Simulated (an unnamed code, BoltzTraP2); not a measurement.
# Band extrema and thermoelectric coefficients of BN, part 2 of 4

Wanted: the gap, valleys, effective masses and constant-relaxation-time transport of BN.

unnamed code; DFT PBE, scalar-relativistic, plane waves, PAW.

So far, gap on the ground-state mesh (eV): step 2 (a first look on a coarse mesh) 4.41.

The database entry behind the starting cell differs from later determinations by our own check (about 0.3 % short, minor phase), so it need not match the best structure at ambient conditions.

## (3) Relaxing the structure (continued)

Electrostatic potential energy in the ac plane at fractional y = 0.333, with atoms of B and N within 0.2 Å of it. With pseudopotentials it is smooth inside the atoms' cores, unlike the true potential.

Values in eV, 24 rows by 13 columns, each cell a mean:
```
  8   8   8   8   8   8   8   8   8   8   8   8   8
  8   8   8   8   8   8   7   7   7   7   7   7   8
  7   7   8   7   7   7   6   5   4   4   5   5   6
  5   6   6   6   5   4   1  -2  -5  -5  -3   0   3
  0   1   1   0   0  -3 -13 -29 -39 -41 -33 -18  -5
 -3  -4  -6  -6  -4  -9 -27 -48 -53 -53 -52 -35 -13
 -1  -1  -3  -3  -2  -6 -21 -39 -49 -50 -44 -27  -9
  3   4   4   4   3   1  -4 -11 -18 -19 -14  -6   0
  6   7   7   7   7   6   4   3   2   2   3   4   5
  8   8   8   8   8   7   7   7   6   6   6   7   7
  8   8   8   8   8   8   8   8   8   8   8   8   8
  8   8   8   8   8   8   8   8   8   8   8   8   8
  8   8   8   8   8   8   8   8   8   8   8   8   8
  8   8   8   8   8   8   8   8   8   8   8   8   8
  7   7   7   7   7   7   7   7   7   7   7   7   7
  5   4   4   4   5   5   4   2  -1  -1   1   4   5
  0  -1  -2  -2   0  -1 -12 -28 -40 -41 -33 -17  -3
 -3  -5  -7  -7  -4  -9 -29 -51 -53 -53 -52 -36 -14
 -1  -3  -4  -4  -2  -5 -21 -41 -50 -50 -44 -28  -9
  3   2   2   2   2   3  -1  -9 -16 -17 -11  -3   2
  6   6   6   6   6   7   7   6   6   6   6   7   7
  8   7   7   7   8   8   8   8   8   8   8   8   8
  8   8   8   8   8   8   8   8   8   8   8   8   8
  8   8   8   8   8   8   8   8   8   8   8   8   8
```
Columns run along a (2.5 Å; values clipped at the 3rd and 97th percentile), rows up along c (8.4 Å). Atoms in or near the plane, at fractional coordinates: B at (0.67, 0.75), N at (0.67, 0.25).

Valence density in the ac plane at fractional y = 0.333, with atoms of B and N within 0.2 Å of it. It is the smooth field of the valence electrons, not physical close to the nuclei.

Ten even steps from '_' (0.0 e/Å³) to '@' (3.6 e/Å³), each cell a mean:
```
__________________________
__________________________
__________________________
__________________________
..........................
::::::::::::::::..__..::::
::::::::::::::........::::
..........................
__________________________
__________________________
__________________________
__________________________
__________________________
__________________________
__________________________
____________....::::....__
..........::--++####**==::
::......::--**@@@@@@@@##==
::........--++##%%%%%%++--
..______....::----==--::..
__________________________
__________________________
__________________________
__________________________
```
Columns run along a (2.5 Å), rows up along c (8.4 Å). Atoms in or near the plane, at fractional coordinates: B at (0.67, 0.75), N at (0.67, 0.25).

ELF in the ac plane at fractional y = 0.333, with atoms of B and N within 0.2 Å of it. It is the smooth field of the valence electrons, not physical close to the nuclei.

Values, 24 rows by 13 columns, each cell a mean:
```
0.01 0.02 0.02 0.02 0.02 0.01 0.01 0.01 0.01 0.01 0.01 0.01 0.01
0.11 0.12 0.12 0.12 0.12 0.11 0.10 0.09 0.09 0.09 0.09 0.09 0.10
0.29 0.30 0.31 0.31 0.30 0.28 0.26 0.24 0.21 0.21 0.22 0.25 0.27
0.52 0.51 0.51 0.51 0.52 0.51 0.46 0.37 0.28 0.26 0.32 0.42 0.50
0.70 0.67 0.63 0.65 0.69 0.69 0.59 0.33 0.11 0.08 0.20 0.51 0.69
0.76 0.71 0.66 0.69 0.75 0.75 0.60 0.25 0.03 0.01 0.09 0.50 0.75
0.74 0.69 0.65 0.67 0.72 0.73 0.59 0.29 0.06 0.03 0.14 0.50 0.72
0.62 0.60 0.58 0.59 0.61 0.61 0.54 0.37 0.22 0.19 0.29 0.48 0.60
0.38 0.39 0.40 0.39 0.39 0.37 0.35 0.30 0.27 0.26 0.28 0.32 0.36
0.17 0.19 0.19 0.19 0.18 0.17 0.16 0.15 0.14 0.13 0.14 0.15 0.16
0.04 0.05 0.05 0.05 0.05 0.04 0.04 0.04 0.04 0.04 0.03 0.04 0.04
0.00 0.00 0.00 0.00 0.00 0.00 0.00 0.00 0.00 0.00 0.00 0.00 0.00
0.01 0.01 0.01 0.01 0.01 0.02 0.03 0.05 0.06 0.06 0.05 0.04 0.02
0.11 0.06 0.05 0.05 0.09 0.16 0.23 0.30 0.34 0.34 0.32 0.26 0.18
0.29 0.17 0.12 0.15 0.24 0.39 0.51 0.59 0.62 0.62 0.60 0.54 0.43
0.52 0.33 0.22 0.27 0.46 0.63 0.72 0.76 0.77 0.77 0.76 0.74 0.67
0.70 0.48 0.29 0.39 0.64 0.79 0.81 0.74 0.62 0.59 0.70 0.79 0.80
0.77 0.52 0.31 0.42 0.71 0.83 0.79 0.52 0.19 0.12 0.39 0.74 0.83
0.74 0.50 0.30 0.41 0.68 0.81 0.80 0.64 0.41 0.36 0.55 0.77 0.82
0.62 0.40 0.26 0.33 0.56 0.72 0.78 0.79 0.77 0.76 0.78 0.79 0.75
0.38 0.23 0.17 0.20 0.33 0.50 0.62 0.68 0.70 0.71 0.69 0.64 0.54
0.18 0.10 0.07 0.09 0.15 0.25 0.35 0.43 0.47 0.48 0.45 0.38 0.28
0.04 0.03 0.02 0.02 0.04 0.06 0.10 0.13 0.15 0.16 0.14 0.11 0.07
0.00 0.00 0.00 0.00 0.00 0.00 0.01 0.01 0.01 0.01 0.01 0.01 0.01
```
Columns run along a (2.5 Å), rows up along c (8.4 Å). Atoms in or near the plane, at fractional coordinates: B at (0.67, 0.75), N at (0.67, 0.25).

## (4) Relaxation

This relaxation starts from the cell in which the run before ended, with a plane-wave basis chosen for that cell.

Input file input.yaml:

```yaml
crystal:
  lattice:
    - [2.512176745, 0.0, 0.0]
    - [-1.2560883725, 2.1756088799, 0.0]
    - [0.0, 0.0, 8.3694679424]
  atoms:
    - { symbol: B, position: [0.3333333333, 0.6666666667, 0.25] }
    - { symbol: B, position: [0.6666666667, 0.3333333333, 0.75] }
    - { symbol: "N", position: [0.3333333333, 0.6666666667, 0.75] }
    - { symbol: "N", position: [0.6666666667, 0.3333333333, 0.25] }
kpoints:
  mp_grid: { grid: [12, 12, 4] }
hamiltonian:
  xc: pbe
scf:
  occupations: { method: gaussian, width: 0.02 }
output:
  forces: true
  stress: true
  eigenvalues: true
relax:
  adjacent_minimum: "off"
  f_tol: 0.005
  max_steps: 80
  cell: { stress_tol: 0.05 }
```

Command:

```console
dft run input.yaml --threads 2 --pin off --max-ram 5120MiB --backend cpu --events-out ev --progress --plain --runs-dir out
```

Numbers of over 12 decimals in the logs are rounded to 6 here.

Output:

```text
[...]
Crystal: 4 atoms, lattice volume = 45.743 Å³
Basis set: ecut = 420 eV, 885 PW (Γ), exchange–correlation on 36×36×120 points (8 copies of the dense FFT grid, shifted against one another)
Bands: 12, of which v1, the nominal top of the filled ones, is band 8 counted from 1 (7 counted from 0)
Symmetry: 24 space group operations
[...]
k-points: 57 of 576
[...]
--- Relaxed structure (1 steps of the walk, 1 accepted, 1 SCFs on fresh bases) ---
[...]
cell:  # Å, volume = 45.7434 Å³
    - [2.512177, 0.0, 0.0]
    - [-1.256088, 2.175609, 0.0]
    - [0.0, 0.0, 8.3694679424]
  atoms:
    - { symbol: B, position: [0.333333, 0.666667, 0.25] }
    - { symbol: B, position: [0.666667, 0.333333, 0.75] }
    - { symbol: N, position: [0.333333, 0.666667, 0.75] }
    - { symbol: N, position: [0.666667, 0.333333, 0.25] }
[key lines of the parts left out:]
SCF converged after 3 iterations
Free energy (F): -1084.861071 eV
Fermi energy:    4.726683 eV
P = ⅓ Tr σ = 0.0063 GPa (0.063 kbar)
```

Wall time 2.2 s (2 threads of Arm Neoverse V1, shared host); peak memory 0.32 GiB; 4.2 s of CPU time.

Little changed from the start: no atom moved by 0.005 Å and no cell edge by 0.1 %.

This step gave:

- pressure: 0.006281 GPa

## (5) Tight relaxation

The runs that follow take small differences, which need a base closer to rest than an ordinary relaxation gives.

input.yaml, the sections that differ from step 4:

```yaml
scf:
  occupations: { method: fixed }
output:
  forces: true
  stress: true
  eigenvalues: true
  write_density: true
  write_potential: true
  elf: true
  volumetric_format: npy
relax:
  adjacent_minimum: "off"
  f_tol: 0.001
  max_steps: 60
  cell: { stress_tol: 0.01 }
# crystal, kpoints, hamiltonian: as in step 4
```

Output:

```text
[...]
Crystal: 4 atoms, lattice volume = 45.743 Å³
Basis set: ecut = 420 eV, 885 PW (Γ), exchange–correlation on 36×36×120 points (8 copies of the dense FFT grid, shifted against one another)
Bands: 12, of which v1, the nominal top of the filled ones, is band 8 counted from 1 (7 counted from 0)
Symmetry: 24 space group operations
[...]
k-points: 57 of 576
[...]
SCF iter   1: F=—  HF=-1084.859287 eV  |F-HF|=—  |Δ(HF+E_count)|=         —  Δρ=3.89e-3  dr2=2.42e-3  ethr=1.77e-3  ⟨swp⟩=5.3  Hψ=3653  notcnv=0  defer=112
[...]
SCF iter   6: F=-1084.861071 eV  HF=-1084.861071 eV  |F-HF|=3.06e-10  |Δ(HF+E_count)|=   5.32e-8  Δρ=1.43e-6  dr2=5.99e-10  ethr=1.44e-10  ⟨swp⟩=8.8  Hψ=5007  notcnv=0
SCF 1 converged in 6 iterations: F = -1084.861071 eV  dr2 = 5.99e-10
[...]
relax step   1: F+E_penalty+E_count = -1084.86107110 eV  Δ(F+E_penalty+E_count) = +0.000e0 eV  max|allowed force component| = 7.413e-16 eV/Å  Δτ_max = 0.0000 Å  P = +0.006 GPa  Ω = 45.743 Å³  (6 SCF iters, dr2 threshold 1.00e-7 eV, accepted)
Crystal: 4 atoms, lattice volume = 45.780 Å³
[...]
SCF iter   5: F=-1084.860958 eV  HF=-1084.860958 eV  |F-HF|=6.37e-12  |Δ(HF+E_count)|=   4.35e-9  Δρ=3.52e-7  dr2=3.12e-11  ethr=2.05e-11  ⟨swp⟩=7.9  Hψ=4416  notcnv=0
SCF 2 converged in 5 iterations: F = -1084.860958 eV  dr2 = 3.12e-11
relax step   2: F+E_penalty+E_count = -1084.86095844 eV  Δ(F+E_penalty+E_count) = +1.127e-4 eV  max|allowed force component| = 2.255e-16 eV/Å  Δτ_max = 0.0000 Å  P = +0.005 GPa  Ω = 45.780 Å³  energy of the carried Pulay correction = -1.199e-4 eV  (5 SCF iters, dr2 threshold 3.29e-9 eV, accepted)
Crystal: 4 atoms, lattice volume = 45.880 Å³
Basis set: ecut = 420 eV, 887 PW (Γ), exchange–correlation on 36×36×120 points (8 copies of the dense FFT grid, shifted against one another)
[...]
SCF iter   5: F=-1084.860638 eV  HF=-1084.860638 eV  |F-HF|=9.32e-12  |Δ(HF+E_count)|=   3.35e-8  Δρ=9.96e-7  dr2=2.63e-10  ethr=1.10e-11  ⟨swp⟩=6.9  Hψ=5140  notcnv=0
SCF 3 converged in 5 iterations: F = -1084.860638 eV  dr2 = 2.63e-10
relax step   3: F+E_penalty+E_count = -1084.86063751 eV  Δ(F+E_penalty+E_count) = +3.209e-4 eV  max|allowed force component| = 2.070e-16 eV/Å  Δτ_max = 0.0000 Å  P = +0.001 GPa  Ω = 45.880 Å³  energy of the carried Pulay correction = -4.494e-4 eV  (5 SCF iters, dr2 threshold 1.77e-9 eV, accepted)
[... from here on, the SCF cycles and remarks between the steps are left out ...]
relax step   4: F+E_penalty+E_count = -1084.86117601 eV  Δ(F+E_penalty+E_count) = -5.385e-4 eV  max|allowed force component| = 8.327e-17 eV/Å  Δτ_max = 0.0000 Å  P = +0.017 GPa  Ω = 45.880 Å³  stress off target by 3.10e-2 GPa  SCF on the basis re-selected at this cell (its energy is not comparable with the rows above)  (5 SCF iters)
relax step   5: F+E_penalty+E_count = -1084.86080336 eV  Δ(F+E_penalty+E_count) = +3.727e-4 eV  max|allowed force component| = 1.348e-15 eV/Å  Δτ_max = 0.0000 Å  P = +0.004 GPa  Ω = 45.998 Å³  energy of the carried Pulay correction = -3.843e-4 eV  (5 SCF iters, dr2 threshold 2.40e-9 eV, accepted)
relax step   6: F+E_penalty+E_count = -1084.86122287 eV  Δ(F+E_penalty+E_count) = -4.195e-4 eV  max|allowed force component| = 1.348e-15 eV/Å  Δτ_max = 0.0000 Å  P = +0.018 GPa  Ω = 45.998 Å³  stress off target by 2.76e-2 GPa  SCF on the basis re-selected at this cell (its energy is not comparable with the rows above)  (5 SCF iters)
relax step   7: F+E_penalty+E_count = -1084.86088358 eV  Δ(F+E_penalty+E_count) = +3.393e-4 eV  max|allowed force component| = 2.961e-16 eV/Å  Δτ_max = 0.0000 Å  P = +0.002 GPa  Ω = 46.105 Å³  energy of the carried Pulay correction = -3.487e-4 eV  (5 SCF iters, dr2 threshold 1.90e-9 eV, accepted)
relax step   8: F+E_penalty+E_count = -1084.86125860 eV  Δ(F+E_penalty+E_count) = -3.750e-4 eV  max|allowed force component| = 2.197e-16 eV/Å  Δτ_max = 0.0000 Å  P = +0.014 GPa  Ω = 46.105 Å³  stress off target by 2.38e-2 GPa  SCF on the basis re-selected at this cell (its energy is not comparable with the rows above)  (5 SCF iters)
relax step   9: F+E_penalty+E_count = -1084.86095988 eV  Δ(F+E_penalty+E_count) = +2.987e-4 eV  max|allowed force component| = 1.832e-15 eV/Å  Δτ_max = 0.0000 Å  P = +0.006 GPa  Ω = 46.199 Å³  energy of the carried Pulay correction = -3.074e-4 eV  (5 SCF iters, dr2 threshold 1.42e-9 eV, accepted)
relax step  10: F+E_penalty+E_count = -1084.86086376 eV  Δ(F+E_penalty+E_count) = +9.612e-5 eV  max|allowed force component| = 1.907e-15 eV/Å  Δτ_max = 0.0000 Å  P = +0.001 GPa  Ω = 46.229 Å³  energy of the carried Pulay correction = -4.040e-4 eV  (6 SCF iters, accepted)
relax step  11: F+E_penalty+E_count = -1084.86121843 eV  Δ(F+E_penalty+E_count) = -3.547e-4 eV  max|allowed force component| = 1.927e-15 eV/Å  Δτ_max = 0.0000 Å  P = +0.007 GPa  Ω = 46.229 Å³  stress off target by 1.90e-2 GPa  SCF on the basis re-selected at this cell (its energy is not comparable with the rows above)  (5 SCF iters)
relax step  12: F+E_penalty+E_count = -1084.86090268 eV  Δ(F+E_penalty+E_count) = +3.157e-4 eV  max|allowed force component| = 1.480e-15 eV/Å  Δτ_max = 0.0000 Å  P = -0.000 GPa  Ω = 46.327 Å³  energy of the carried Pulay correction = -3.224e-4 eV  (5 SCF iters, dr2 threshold 9.03e-10 eV, accepted)
relax step  13: F+E_penalty+E_count = -1084.86084843 eV  Δ(F+E_penalty+E_count) = +5.425e-5 eV  max|allowed force component| = 6.696e-16 eV/Å  Δτ_max = 0.0000 Å  P = -0.000 GPa  Ω = 46.343 Å³  energy of the carried Pulay correction = -3.768e-4 eV  (6 SCF iters, accepted)
relax step  14: F+E_penalty+E_count = -1084.86121548 eV  Δ(F+E_penalty+E_count) = -3.671e-4 eV  max|allowed force component| = 6.488e-16 eV/Å  Δτ_max = 0.0000 Å  P = +0.002 GPa  Ω = 46.343 Å³  stress off target by 1.38e-2 GPa  SCF on the basis re-selected at this cell (its energy is not comparable with the rows above)  (5 SCF iters)
relax step  15: F+E_penalty+E_count = -1084.86094605 eV  Δ(F+E_penalty+E_count) = +2.694e-4 eV  max|allowed force component| = 1.015e-15 eV/Å  Δτ_max = 0.0000 Å  P = +0.000 GPa  Ω = 46.427 Å³  energy of the carried Pulay correction = -2.731e-4 eV  (5 SCF iters, dr2 threshold 4.75e-10 eV, accepted)
[...]
SCF iter   5: F=-1084.861164 eV  HF=-1084.861164 eV  |F-HF|=2.73e-12  |Δ(HF+E_count)|=  2.71e-11  Δρ=4.55e-8  dr2=3.10e-13  ethr=1.00e-12  ⟨swp⟩=9.7  Hψ=3796  notcnv=0
SCF 16 converged in 5 iterations: F = -1084.861164 eV  dr2 = 3.10e-13
relax step  16: F+E_penalty+E_count = -1084.86116402 eV  Δ(F+E_penalty+E_count) = -2.180e-4 eV  max|allowed force component| = 1.184e-15 eV/Å  Δτ_max = 0.0000 Å  P = +0.002 GPa  Ω = 46.427 Å³  stress off target by 9.16e-3 GPa  SCF on the basis re-selected at this cell (its energy is not comparable with the rows above)  (5 SCF iters)
[...]
SCF converged after 5 iterations
Free energy (F): -1084.861164 eV
[...]
Internal energy: -1084.861164 eV  (E = F + TS)
E sigma→0 (E₀):  -1084.861164 eV
Fermi energy:    2.407851 eV
[...]
--- Stress (GPa, compression-positive) ---
       -0.002246       0.000000       0.000000
        0.000000      -0.002246       0.000000
        0.000000       0.000000       0.009156
  P = ⅓ Tr σ = 0.0016 GPa (0.016 kbar)
--- Band table (eV; the first three rows and the last of 57) ---
  k-point 0: bands = [... 4 lower, 1.0596, 1.0596, 1.0604, 1.0604, 6.7705, 10.0030, 12.2642, 13.9406]
  k-point 1: bands = [... 4 lower, 1.0593, 1.0593, 1.0601, 1.0601, 7.0987, 9.2044, 12.9673, 13.9425]
  k-point 2: bands = [... 4 lower, 1.0594, 1.0594, 1.0594, 1.0594, 7.9943, 7.9943, 13.8992, 13.8992]
  k-point 56: bands = [... 4 lower, -4.7438, -4.7438, 2.4079, 2.4079, 7.0674, 7.0674, 14.5771, 14.5771]
--- Relaxed structure (10 steps of the walk, 10 accepted, 6 SCFs on fresh bases) ---
[...]
cell:  # Å, volume = 46.4269 Å³
    - [2.512154, 0, 0]
    - [-1.256077, 2.175589, 6.018598860490599e-19]
    - [0, 2.315327478466012e-18, 8.494672]
  atoms:
    - { symbol: B, position: [0.333333, 0.666667, 0.250000] }
    - { symbol: B, position: [0.666667, 0.333333, 0.750000] }
    - { symbol: N, position: [0.333333, 0.666667, 0.750000] }
    - { symbol: N, position: [0.666667, 0.333333, 0.250000] }
```

Run time: 17 s. Hardware: 2 threads; peak memory 0.32 GiB; 33 s of CPU time.

The steps of the relaxation:

| step | energy less that of the first step (eV) | largest force component (eV/Å) | pressure (GPa) | volume (Å³) |
| --- | --- | --- | --- | --- |
| 1 | 0.0000 | 0.0000 | 0.01 | 45.74 |
| 2 | 0.0001 | 0.0000 | 0.01 | 45.78 |
| 3 | 0.0004 | 0.0000 | 0.00 | 45.88 |
| 4* | -0.0001 | 0.0000 | 0.02 | 45.88 |
| 5 | 0.0003 | 0.0000 | 0.00 | 46.00 |
| 6* | -0.0002 | 0.0000 | 0.02 | 46.00 |
| 7 | 0.0002 | 0.0000 | 0.00 | 46.10 |
| 8* | -0.0002 | 0.0000 | 0.01 | 46.10 |
| 9 | 0.0001 | 0.0000 | 0.01 | 46.20 |
| 10 | 0.0002 | 0.0000 | 0.00 | 46.23 |
| 11* | -0.0001 | 0.0000 | 0.01 | 46.23 |
| 12 | 0.0002 | 0.0000 | 0.00 | 46.33 |
| 13 | 0.0002 | 0.0000 | 0.00 | 46.34 |
| 14* | -0.0001 | 0.0000 | 0.00 | 46.34 |
| 15 | 0.0001 | 0.0000 | 0.00 | 46.43 |
| 16* | -0.0001 | 0.0000 | 0.00 | 46.43 |

Relaxation steps marked * repeat the geometry before them on a plane-wave basis chosen anew for their cell, so energy and pressure can jump there.

Forces are held to the 24 operations that the run works with; a distortion that breaks them can't arise in this run.

| conventional cell, symmetrised | before | after | change |
| --- | --- | --- | --- |
| a (Å) | 2.512 | 2.512 | -0.0 % |
| b (Å) | 2.512 | 2.512 | -0.0 % |
| c (Å) | 8.369 | 8.495 | +1.5 % |
| volume (Å³/atom) | 11.44 | 11.61 | +1.5 % |

This step gave:

* free energy: -1084.8612 eV
* pressure: 0.001555 GPa
* volume per atom: 11.61 Å³
* gap on the ground-state mesh: 4.363 eV
* direct gap on the ground-state mesh: 4.660 eV

ELF in the ac plane at fractional y = 0.333, with atoms of B and N within 0.2 Å of it. It is the smooth field of the valence electrons, not physical close to the nuclei.

Ten even steps from '0' (0.00) to '9' (0.83), each cell a mean:
```
0000000000000
1111111100001
3333333222223
6666665433355
8777887411268
9878997200159
8878887300168
7766776422357
4444444333334
2222211111111
0000000000000
0000000000000
0000000000000
1000012333321
3111246777765
6323578999988
8534799877899
9635899621489
8634899744699
7433689999998
4212357888876
2100124555543
0000001111110
0000000000000
```
Columns run along a (2.5 Å), rows up along c (8.5 Å). Atoms in or near the plane, at fractional coordinates: B at (0.67, 0.75), N at (0.67, 0.25).

Valence density in the ac plane at fractional y = 0.333, with atoms of B and N within 0.2 Å of it. It is the smooth field of the valence electrons, not physical close to the nuclei.

Ten even steps from '_' (0.0 e/Å³) to '@' (3.6 e/Å³), each cell a mean:
```
__________________________
__________________________
__________________________
__________________________
..........................
::::::::::::::::..__..::::
::::::::::::::........::::
................____......
__________________________
__________________________
__________________________
__________________________
__________________________
__________________________
__________________________
____________....::::......
....__....::--++******==::
::......::--**@@@@@@@@##==
::........--++##@@@@%%++--
..________..::::------::..
__________________________
__________________________
__________________________
__________________________
```
Columns run along a (2.5 Å), rows up along c (8.5 Å). Atoms in or near the plane, at fractional coordinates: B at (0.67, 0.75), N at (0.67, 0.25).

Electrostatic potential energy in the ac plane at fractional y = 0.333, with atoms of B and N within 0.2 Å of it. With pseudopotentials it is smooth inside the atoms' cores, unlike the true potential.

Values in eV, 24 rows by 13 columns, each cell a mean:
```
  8   8   8   8   8   8   8   8   8   8   8   8   8
  8   8   8   8   8   8   7   7   7   7   7   7   8
  7   7   7   7   7   7   6   5   4   4   5   5   6
  5   6   6   6   5   4   1  -2  -5  -6  -3   0   3
  0   1   1   1   0  -2 -12 -27 -37 -39 -31 -17  -4
 -3  -4  -6  -6  -5 -10 -28 -49 -51 -51 -51 -35 -14
 -1  -1  -2  -3  -2  -6 -20 -39 -47 -47 -43 -27  -9
  3   4   4   4   3   1  -3 -11 -18 -19 -14  -6   0
  6   7   7   7   6   6   4   3   2   1   2   4   5
  8   8   8   8   8   7   7   7   6   6   6   7   7
  8   8   8   8   8   8   8   8   8   8   8   8   8
  8   8   8   8   8   8   8   8   8   8   8   8   8
  8   8   8   8   8   8   8   8   8   8   8   8   8
  8   8   8   8   8   8   8   8   8   8   8   8   8
  7   7   7   7   7   7   7   7   7   7   7   7   7
  5   4   4   4   4   5   4   1  -1  -2   0   3   5
  0  -1  -2  -1   0  -1 -11 -27 -36 -37 -31 -16  -3
 -3  -5  -7  -7  -4  -9 -29 -49 -51 -51 -51 -36 -14
 -2  -3  -5  -5  -3  -6 -22 -42 -49 -50 -45 -28  -9
  3   2   2   2   3   3   0  -7 -13 -14  -9  -2   3
  6   6   6   6   6   6   6   6   6   6   6   6   6
  8   7   7   7   7   8   8   8   8   8   8   8   8
  8   8   8   8   8   8   8   8   8   8   8   8   8
  8   8   8   8   8   8   8   8   8   8   8   8   8
```
Columns run along a (2.5 Å; values clipped at the 3rd and 97th percentile), rows up along c (8.5 Å). Atoms in or near the plane, at fractional coordinates: B at (0.67, 0.75), N at (0.67, 0.25).

[end of part 2 of 4]

[Launcher and loader lines and one remark on files are left out of these logs.]

[Logs are printed without paths, hosts, clocks, repeated set-up lines and the standing remarks that a program may print on its own settings, such as how far it seeks lower states.]

[Hosts, paths, dates, database ids (printed as entryN), source tags and the programs' standing remarks are cut or masked in the printed files.]
